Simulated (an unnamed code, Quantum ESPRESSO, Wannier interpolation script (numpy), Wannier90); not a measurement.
## Turning the moments of MnAu

Aim: see how the Hall vector of MnAu follows the direction of the moments.

Method: PBE, plane waves, spinors with spin–orbit coupling; Wannier interpolation on the unnamed code's states.

**1. Set-up**

Symmetry: Pm-3m, No. 221, cubic system. The conventional cell has a = 3.208 Å, b = 3.208 Å, c = 3.208 Å, α = 90.00°, β = 90.00°, γ = 90.00°. Nearest to Mn lie 8 Au at 2.78 Å. Au has 8 Mn at 2.78 Å nearest. Farther neighbours are not listed.

The cell is taken from the Materials Project. The cell comes from a database of computed structures and need not be a phase that has been made.

**2. Self-consistent run, the unnamed code**

Without spin–orbit coupling the anomalous Hall conductivity of a collinear magnet vanishes, so the run uses two-component states. It also sets the energy scale for the windows of the Wannier step. With the coupling on, the direction of the moments lowers the symmetry and decides which components may be finite. A path through the zone is solved too, as a test for the model.

Starting order: parallel moments, majority spin along (0.00, 0.00, 1.00).

Contents of input.yaml:

```yaml
crystal:
  lattice:
    - [3.20775807, 0.0, 0.0]
    - [0.0, 3.20775807, 0.0]
    - [0.0, 0.0, 3.20775807]
  atoms:
    - { symbol: Mn, position: [0.5, 0.5, 0.5], spin: 3.5, spin_axis: [0.0, 0.0, 1.0] }
    - { symbol: Au, position: [0.0, 0.0, 0.0] }
kpoints:
  mp_grid: { grid: [7, 7, 7] }
  band_path:
    path:
      - [0.0, 0.0, 0.0]
      - [0.0, 0.5, 0.0]
      - [0.5, 0.5, 0.0]
      - [0.0, 0.0, 0.0]
      - [0.5, 0.5, 0.5]
      - [0.0, 0.5, 0.0]
    npoints: 15
scf:
  occupations: { method: fermi_dirac, width: 0.05 }
  n_extra_bands: 20
  max_iter: 120
hamiltonian:
  xc: pbe
  pseudopotentials: { kind: nc_fr }
magnetization:
  noncollinear: true
  spin_orbit: true
basis:
  ecutwfc: 1040.0
output:
  write_bands: true
  eigenvalues: true
checkpoint:
  write: ck
```

The run is started by

```bash
$ dft run input.yaml --threads 2 --pin off --max-ram 6144MiB --backend cpu --events-out ev --progress --plain --runs-dir out
```

Numbers of over 12 decimals in the logs are rounded to 6 here.

Log:

```text
Warning: basis.ecutwfc = 1040 eV is below the records' recommended 1306.14654 eV, and the density's cutoff is lower with it unless basis.ecutrho_ratio is high enough to keep the records' density cutoff: compare with a run at a higher cutoff
scf.n_extra_bands = 20 over 34 filled bands (N_el = 34.0): the run solves 54 bands
Engine: dft, aarch64-unknown-linux-gnu
Pseudopotentials: kind: nc_fr
[...]
k-point 0: bands = [... 30 lower, 15.7248, 15.8658, 15.9656, 18.5048, 18.5066, 19.4390, 19.4930, 19.5423, ... 16 higher]
  k-point 1: bands = [... 30 lower, 15.4505, 15.6790, 15.7527, 18.3539, 18.4912, 19.0623, 19.2094, 19.4166, ... 16 higher]
  k-point 2: bands = [... 30 lower, 15.1144, 15.2066, 15.4600, 17.8443, 17.9954, 18.3759, 18.6549, 18.8286, ... 16 higher]
  k-point 39: bands = [... 30 lower, 15.3461, 15.6700, 16.5600, 16.7628, 19.7559, 19.7567, 19.7978, 21.0631, ... 16 higher]
[key lines of the parts left out:]
SCF converged after 12 iterations
Magnetization: |M| = 4.3100 μB,  M = (-0.0000, -0.0000, +4.3100) μB
Free energy (F): -6982.771656 eV
Fermi energy:    17.538237 eV
```

The job ended after 58 s (2 threads of Arm Neoverse V2, shared host; peak memory 0.71 GiB; 1.9 min of CPU time).

Read from the output:

| Property | Result |
| --- | --- |
| Fermi energy | 17.54 eV |
| magnetization | 4.310 μB |

The run ends ferromagnetic, in the typed pattern.

The cutoff lies under the one recommended for these potentials, to save time; total energies need not be converged at it.

**3. Overlaps and projections**

The dense sums are done on a tight-binding model made from this coarse mesh. The frozen window covers the Fermi energy, where the model has to be best; the outer window reaches high to give the trial orbitals states to project on.

Trial orbitals: Mn 4s, Mn 4p, Mn 3d, Au 6s, Au 6p and Au 5d (36 spinor functions). The windows are counted from the Fermi energy of the run before: outer to 38.4 eV above it, frozen to 3.0 eV.

input.yaml, the sections that differ from step 2:

```yaml
kpoints:
  mp_grid: { grid: [7, 7, 7] }
checkpoint:
  read: ck
  post_process_only: true
output:
  wannier:
    kmesh: [4, 4, 4]
    projections:
      - { species: Mn, l: s, shell: 4 }
      - { species: Mn, l: p, shell: 4 }
      - { species: Mn, l: d, shell: 3 }
      - { species: Au, l: s, shell: 6 }
      - { species: Au, l: p, shell: 6 }
      - { species: Au, l: d, shell: 5 }
    seedname: w
    disentanglement: { window: [8.08, 55.92], frozen_window: [8.08, 20.54] }
# crystal, scf, hamiltonian, magnetization, basis: as in step 2
```

Log:

```text
[...]
Mn: the file doesn't list 4p, so it is added from the neutral free atom
Au: the file doesn't list 6p, so it is added from the neutral free atom
[...]
Crystal: 2 atoms, lattice volume = 33.007 Å³
Basis set: ecut = 1040 eV, 2517 PW (Γ)
Bands: 54, of which v1, the nominal top of the filled ones, is band 34 counted from 1 (33 counted from 0)
Symmetry: 8 space group operations + 8 with time reversal
[...]
--- Band table (eV; the first three rows and the last of 40) ---
  k-point 0: bands = [... 30 lower, 15.7248, 15.8658, 15.9656, 18.5048, 18.5066, 19.4390, 19.4930, 19.5423, ... 16 higher]
  k-point 1: bands = [... 30 lower, 15.4505, 15.6790, 15.7527, 18.3539, 18.4912, 19.0623, 19.2094, 19.4166, ... 16 higher]
  k-point 2: bands = [... 30 lower, 15.1144, 15.2066, 15.4600, 17.8443, 17.9954, 18.3759, 18.6549, 18.8286, ... 16 higher]
  k-point 39: bands = [... 30 lower, 15.3461, 15.6700, 16.5600, 16.7628, 19.7559, 19.7567, 19.7978, 21.0631, ... 16 higher]
[key lines of the parts left out:]
Magnetization: |M| = 4.3100 μB,  M = (-0.0000, +0.0000, +4.3100) μB
Free energy (F): -6982.771656 eV
Fermi energy:    17.538237 eV
```

The job ended after 1.9 min (2 threads; peak memory 1 GiB).

The run warns that some states missed the solver's threshold; the test on the path below shows whether that reached the model.

The run wrote the overlaps, projections and energies for the next step.

**4. Sums over the zone**

Now the model is summed over the zone. Several meshes show the convergence; the finer ones use the symmetry of the state to skip equivalent points.

A script picks the subspace from the projections, lowers the spread by a short descent, and takes spin and orbital operators from the orthonormalised projections. Pairs of states closer than 0.02 eV are damped in the spin and orbital sums (the key broadening serves the optics alone). Meshes are rounded to multiples of the Wannier mesh, and the results are averaged over the point group, which imposes its zeros and equalities. The tops of the windows are set anew from the energies on the Wannier mesh. The key l_leaves_out drops the listed p shells from the orbital operator. Vectors are given as (σ_yz, σ_zx, σ_xy). The axis is that of the majority spin, which the programs print as a positive magnetization (up less down electrons); the magnetic moment of electrons points against their spin, so papers that count along it give the other sign.

Contents of berry.in:

```
seed = w
model = projections
fermi_energy = 17.53824
temperature = 300
threads = 2
electrons = 18
moments = -0.000 0.000 3.770  -0.000 0.000 0.159
meshes = 20 20 20  44 44 44  64 64 64
reduce_mesh = true
outer_window = 8.08 55.73
frozen_window = 8.08 20.54
subspace_iterations = 15
spread_steps = 150
start = atomic
l_leaves_out = 2 5  # p shells of the metals
broadening = 0.1
plane = -0.0 -0.5 -0.5  0 1 0  0 0 1
plane_points = 61
node_window = 0.2
node_mesh = 14
tight_binding_limit = true
bands_file = bands.tsv
path = 0 0 0  0 0.5 0  0.5 0.5 0  0 0 0  0.5 0.5 0.5  0 0.5 0
check_window = 1.5
```

The run is started by

```bash
$ python berry.py berry.in
```

Log:

```text
Wannier interpolation of Berry-phase quantities

 bands 89, functions 36, k-points 64 (4 4 4), neighbours 6
 states in the outer window: 64 to 72; frozen: 20 to 25
 subspace: Omega_I = 25.3598 A^2 after 15 iterations; least singular value of the projections 8.34e-02; spread descent 30 steps; share on the trial orbitals 0.9874
 total spread 41.2767 A^2
   n      centre (A)                     spread (A^2)
   1    1.6039    1.6039    1.6039     1.4802
   2    1.6039    1.6039    1.6039     1.4753
   3    1.6039    1.6039    1.6039     1.7284
   4    1.6039    1.6039    1.6039     1.8356
   5    1.6039    1.6039    1.6039     1.7284
   6    1.6039    1.6039    1.6039     1.8358
[...]
sums are averaged over 16 operations of the point group (8 with time reversal)
 Fermi level of the model for 18 electrons at 300 K: 17.5571 eV (+19 meV from the typed one)

 bands on the path within 1.5 eV of the Fermi level: miss against the run's own, r.m.s. 22.5 meV, largest 252 meV (570 levels)
 model ready after 10 s

 anomalous Hall conductivity at the Fermi level (S/cm)
   mesh            T = 0: yz          zx          xy    |  T: yz          zx          xy       seconds   points summed
   20   20   20          0.0         0.0      -344.8  |         0.0         0.0      -208.8       9.6      8000
   44   44   44          0.0         0.0      -223.2  |         0.0         0.0      -209.4       9.6      8064
   64   64   64          0.0         0.0      -222.3  |         0.0         0.0      -223.4      30.6     25920
 mesh 20 20 20: spin Hall z:xy x:yz y:zx     106.8     356.0    -139.5; orbital     934.3    1022.3     950.5; Nernst   0.000   0.000  -2.080
 mesh 44 44 44: spin Hall z:xy x:yz y:zx     101.7     190.3    -100.2; orbital     935.9    1028.3     973.7; Nernst   0.000   0.000  -0.707
 mesh 64 64 64: spin Hall z:xy x:yz y:zx      99.8     210.3    -139.1; orbital     941.1    1000.6     952.7; Nernst   0.000   0.000  -0.164
 without the off-diagonal position elements, mesh 44 44 44, at T:         0.0         0.0      -193.6
 largest part removed by the averaging on the shifted mesh 20 20 20 (noise of model and mesh): ahc 89, shc 117, ohc 22

 at the Fermi level, T = 300 K: states below 17.999, density of states 1.062 /eV a cell
 anomalous Nernst conductivity yz zx xy (A/(m K)):     0.000     0.000    -0.164
 plasma energies xx yy zz (eV):    6.796    6.796    6.836
 spin moment of the model (muB):    0.000    0.000    4.184
 orbital moment about the atoms (muB):   0.0000   0.0000   0.0227
 spin Hall conductivity ((hbar/e) S/cm); rows current, columns field
   x         0.0        0.0        0.0
             0.0        0.0      210.3
             0.0      139.1        0.0
   y         0.0        0.0     -210.3
             0.0        0.0        0.0
          -139.1        0.0        0.0
   z         0.0       99.8        0.0
           -99.8        0.0        0.0
             0.0        0.0        0.0
 orbital (atom-centred) Hall conductivity ((hbar/e) S/cm); rows current, columns field
   x         0.0        0.0        0.0
             0.0        0.0     1000.6
             0.0     -952.7        0.0
   y         0.0        0.0    -1000.6
             0.0        0.0        0.0
           952.7        0.0        0.0
   z         0.0      941.1        0.0
          -941.1        0.0        0.0
             0.0        0.0        0.0
[...]
curvature map on 61 x 61 points: largest |Omega| x y z (A^2)        0.0       23.4       37.0

 touching points of neighbouring bands within 0.2 eV: 18 found (4 s; the search isn't exhaustive)
    k (fractional)              lower band  E-EF (eV)  Chern number
   0.3819   0.3819   0.2555       18      -0.097 line or unresolved
   0.3368   0.3368   0.3556       18      -0.058 line or unresolved
  -0.2685  -0.2757   0.5000       18       0.177 line or unresolved
  -0.4134  -0.3998   0.0000       19      -0.024 line or unresolved
   0.3368   0.3368  -0.3556       18      -0.058 line or unresolved
  -0.3819   0.3819   0.2555       18      -0.097 line or unresolved
   0.3819  -0.3819   0.2555       18      -0.097 line or unresolved
   0.3368  -0.3368   0.3556       18      -0.058 line or unresolved
  -0.3368   0.3368   0.3556       18      -0.058 line or unresolved
  -0.3819  -0.3819  -0.2555       18      -0.097 line or unresolved
   0.3626   0.1650  -0.5000       18       0.011 line or unresolved
   0.1650   0.3626  -0.5000       18       0.011 line or unresolved
  -0.3368  -0.3368  -0.3556       18      -0.058 line or unresolved
   0.3819   0.3819  -0.2555       18      -0.097 line or unresolved
  -0.4128   0.3856   0.0000       19       0.055 line or unresolved
   0.3856  -0.4128   0.0000       19       0.055 line or unresolved
  -0.3487  -0.1835  -0.5000       18       0.066 line or unresolved
  -0.1835  -0.3487  -0.5000       18       0.066 line or unresolved

 done after 73 s
```

It took 74 s on 2 threads; peak memory 0.33 GiB; 2.2 min of CPU time.

The model follows the run's bands within 1.5 eV of the Fermi energy to 22 meV r.m.s. and 252 meV at worst, inside the 50 and 400 meV that were set as limits.

On the meshes from coarse to fine the Hall conductivity along the spin axis at 300 K reads -209, -209 and -223 S/cm. The last step changes it by about 6 %.

On the meshes from coarse to fine the spin Hall component z:xy at 300 K reads 107, 102 and 100 (hbar/e) S/cm. The last step changes it by about 2 %, so at the Fermi energy the sum has settled for this model.

T = 300 K, mesh [64, 64, 64]. Anomalous Hall conductivity, xy against shift of the Fermi energy, zero at the neutral filling:

shift of the Fermi energy (eV), anomalous Hall conductivity, xy (S/cm) and a bar from the least value:
```
    -1.50        240 ######################
    -1.40        467 ##############################
    -1.30        430 #############################
    -1.20        320 #########################
    -1.10         25 ###############
    -1.00          3 ##############
    -0.90        -84 ###########
    -0.80       -209 #######
    -0.65       -262 #####
    -0.55       -328 ###
    -0.45       -367 ##
    -0.35       -414 
    -0.25       -373 #
    -0.15       -323 ###
    -0.05       -232 ######
     0.00       -223 ######
     0.05       -196 #######
     0.15        -66 ############
     0.25       -219 #######
     0.35       -308 ####
     0.45       -250 ######
     0.55       -364 ##
     0.65       -307 ####
     0.80       -394 #
     0.90        -62 ############
     1.00        131 ###################
     1.10        211 #####################
     1.20        169 ####################
     1.30        204 #####################
     1.40        230 ######################
     1.50        -52 ############
```

T = 300 K, mesh [64, 64, 64]. Spin Hall conductivity, z:xy against shift of the Fermi energy, zero at the neutral filling:

```
shift of the Fermi energy (eV)  spin Hall conductivity, z:xy ((hbar/e) S/cm)
                         -1.50                                           517
                         -1.40                                           468
                         -1.30                                           430
                         -1.20                                           390
                         -1.10                                           397
                         -1.00                                           437
                         -0.90                                           420
                         -0.80                                           382
                         -0.65                                           306
                         -0.55                                           258
                         -0.45                                           210
                         -0.35                                           168
                         -0.25                                           145
                         -0.15                                           126
                         -0.05                                          98.4
                          0.00                                          99.8
                          0.05                                           107
                          0.15                                           134
                          0.25                                           232
                          0.35                                           285
                          0.45                                           286
                          0.55                                           237
                          0.65                                           152
                          0.80                                         -78.3
                          0.90                                         -46.3
                          1.00                                           7.1
                          1.10                                          55.2
                          1.20                                          26.1
                          1.30                                          -4.8
                          1.40                                           5.9
                          1.50                                          -0.4
```

**5. The state with spin–orbit coupling, the unnamed code**

The moments are set along another axis, and the chain is run anew.

Starting order: parallel moments, majority spin along (0.58, 0.58, 0.58).

input.yaml, the sections that differ from step 3:

```yaml
crystal:
  lattice:
    - [3.20775807, 0.0, 0.0]
    - [0.0, 3.20775807, 0.0]
    - [0.0, 0.0, 3.20775807]
  atoms:
    - { symbol: Mn, position: [0.5, 0.5, 0.5], spin: 3.5, spin_axis: [0.57735027, 0.57735027, 0.57735027] }
    - { symbol: Au, position: [0.0, 0.0, 0.0] }
kpoints:
  mp_grid: { grid: [7, 7, 7] }
  band_path:
    path:
      - [0.0, 0.0, 0.0]
      - [0.0, 0.5, 0.0]
      - [0.5, 0.5, 0.0]
      - [0.0, 0.0, 0.0]
      - [0.5, 0.5, 0.5]
      - [0.0, 0.5, 0.0]
    npoints: 15
output:
  write_bands: true
  eigenvalues: true
checkpoint:
  write: ck
# scf, hamiltonian, magnetization, basis: as in step 3
```

The run is started by

```bash
$ dft run input.yaml --threads 2 --pin off --max-ram 6144MiB --backend cpu --events-out ev --progress --plain --runs-dir out
```

Log:

```text
[...]
Crystal: 2 atoms, lattice volume = 33.007 Å³
Basis set: ecut = 1040 eV, 2517 PW (Γ)
Bands: 54, of which v1, the nominal top of the filled ones, is band 34 counted from 1 (33 counted from 0)
Symmetry: 6 space group operations + 6 with time reversal
[...]
k-points: 44 of 343 (time reversal used)
[...]
k-point 0: bands = [... 30 lower, 15.7354, 15.8499, 15.9721, 18.5056, 18.5057, 19.4396, 19.4919, 19.5428, ... 16 higher]
  k-point 1: bands = [... 30 lower, 15.4931, 15.6133, 15.7813, 18.3544, 18.4891, 19.0933, 19.1775, 19.4201, ... 16 higher]
  k-point 2: bands = [... 30 lower, 15.0653, 15.2150, 15.4651, 17.8355, 17.9953, 18.4376, 18.6194, 18.8070, ... 16 higher]
  k-point 43: bands = [... 30 lower, 15.3445, 15.6636, 16.6049, 16.7239, 19.7554, 19.7572, 19.7959, 21.0634, ... 16 higher]
[key lines of the parts left out:]
SCF converged after 12 iterations
Magnetization: |M| = 4.3099 μB,  M = (+2.4883, +2.4883, +2.4883) μB
Free energy (F): -6982.771661 eV
Fermi energy:    17.538175 eV
```

Run time: 61 s. Hardware: 2 threads; peak memory 0.71 GiB.

This step gave:

| Property | Result |
| --- | --- |
| Fermi energy | 17.54 eV |
| magnetization | 4.310 μB |

The run ends ferromagnetic, in the typed pattern.

**6. Wannier functions**

The Wannier step is made anew for this run.

Trial orbitals: Mn 4s, Mn 4p, Mn 3d, Au 6s, Au 6p and Au 5d (36 spinor functions). The windows are counted from the Fermi energy of the run before: outer to 38.4 eV above it, frozen to 3.0 eV.

input.yaml, the sections that differ from step 5:

```yaml
kpoints:
  mp_grid: { grid: [7, 7, 7] }
checkpoint:
  read: ck
  post_process_only: true
output:
  wannier:
    kmesh: [4, 4, 4]
    projections:
      - { species: Mn, l: s, shell: 4 }
      - { species: Mn, l: p, shell: 4 }
      - { species: Mn, l: d, shell: 3 }
      - { species: Au, l: s, shell: 6 }
      - { species: Au, l: p, shell: 6 }
      - { species: Au, l: d, shell: 5 }
    seedname: w
    disentanglement:
      window: [8.08, 55.92]
      frozen_window: [8.08, 20.54]
      conv_tol: 1.0e-07
      mix: 0.5
    minimise: true
    conv_tol: 1.0e-05
    max_iter: 1500
    write_tb: true
    ahc: { kmesh: [16, 16, 16], sigma_tolerance_s_per_cm: 25.0 }
# crystal, scf, hamiltonian, magnetization, basis: as in step 5
```

Log:

```text
[...]
Mn: the file doesn't list 4p, so it is added from the neutral free atom
Au: the file doesn't list 6p, so it is added from the neutral free atom
[...]
Crystal: 2 atoms, lattice volume = 33.007 Å³
Basis set: ecut = 1040 eV, 2517 PW (Γ)
Bands: 54, of which v1, the nominal top of the filled ones, is band 34 counted from 1 (33 counted from 0)
Symmetry: 6 space group operations + 6 with time reversal
[...]
WARN: <dir> 24 periodic images of 24 elements of H(R) lie 4.88e-4 to 1.95e-3 Å beyond their element's nearest image, near the 9.77e-4 Å window within which an element is shared among its images; whether they share it moves the interpolated H(k) by 5.8e-3 eV (Frobenius norm, root mean square over the Brillouin zone); at the model's own mesh points H(k) does not change
[key lines of the parts left out:]
Magnetization: |M| = 4.3099 μB,  M = (+2.4883, +2.4883, +2.4883) μB
Free energy (F): -6982.771661 eV
Fermi energy:    17.538175 eV
```

It took 2.5 min on 2 threads; peak memory 1 GiB; 5 min of CPU time.

This step gave:

```yaml
gauge_invariant_spread: 25.37 Å²
total_spread: 31.21 Å²
line_searches_of_the_spread: 40
subspace_iterations: 70
mean_miss_of_frozen_states_between_mesh_points: 0.007532 eV
```

The run warns that some states missed the solver's threshold; the test on the path below shows whether that reached the model.

(Part 1 of 2 ends here.)

[Logs and program files are shortened in this print: banners, set-up blocks, solver, clock and traceback lines can be left out without a mark of their own.]

[Logs are printed without paths, hosts, clocks, repeated set-up lines and the standing remarks that a program may print on its own settings, such as how far it seeks lower states.]

[Hosts, paths, dates, database ids (printed as entryN), source tags and the programs' standing remarks are cut or masked in the printed files.]

[Where a cell is said to come from a database of computed structures, the database is the Materials Project.]

[Lattice constants of own cells that a recipe calls measured were typed without a cited source.]

[This study's Quantum ESPRESSO runs used version 7.5.]
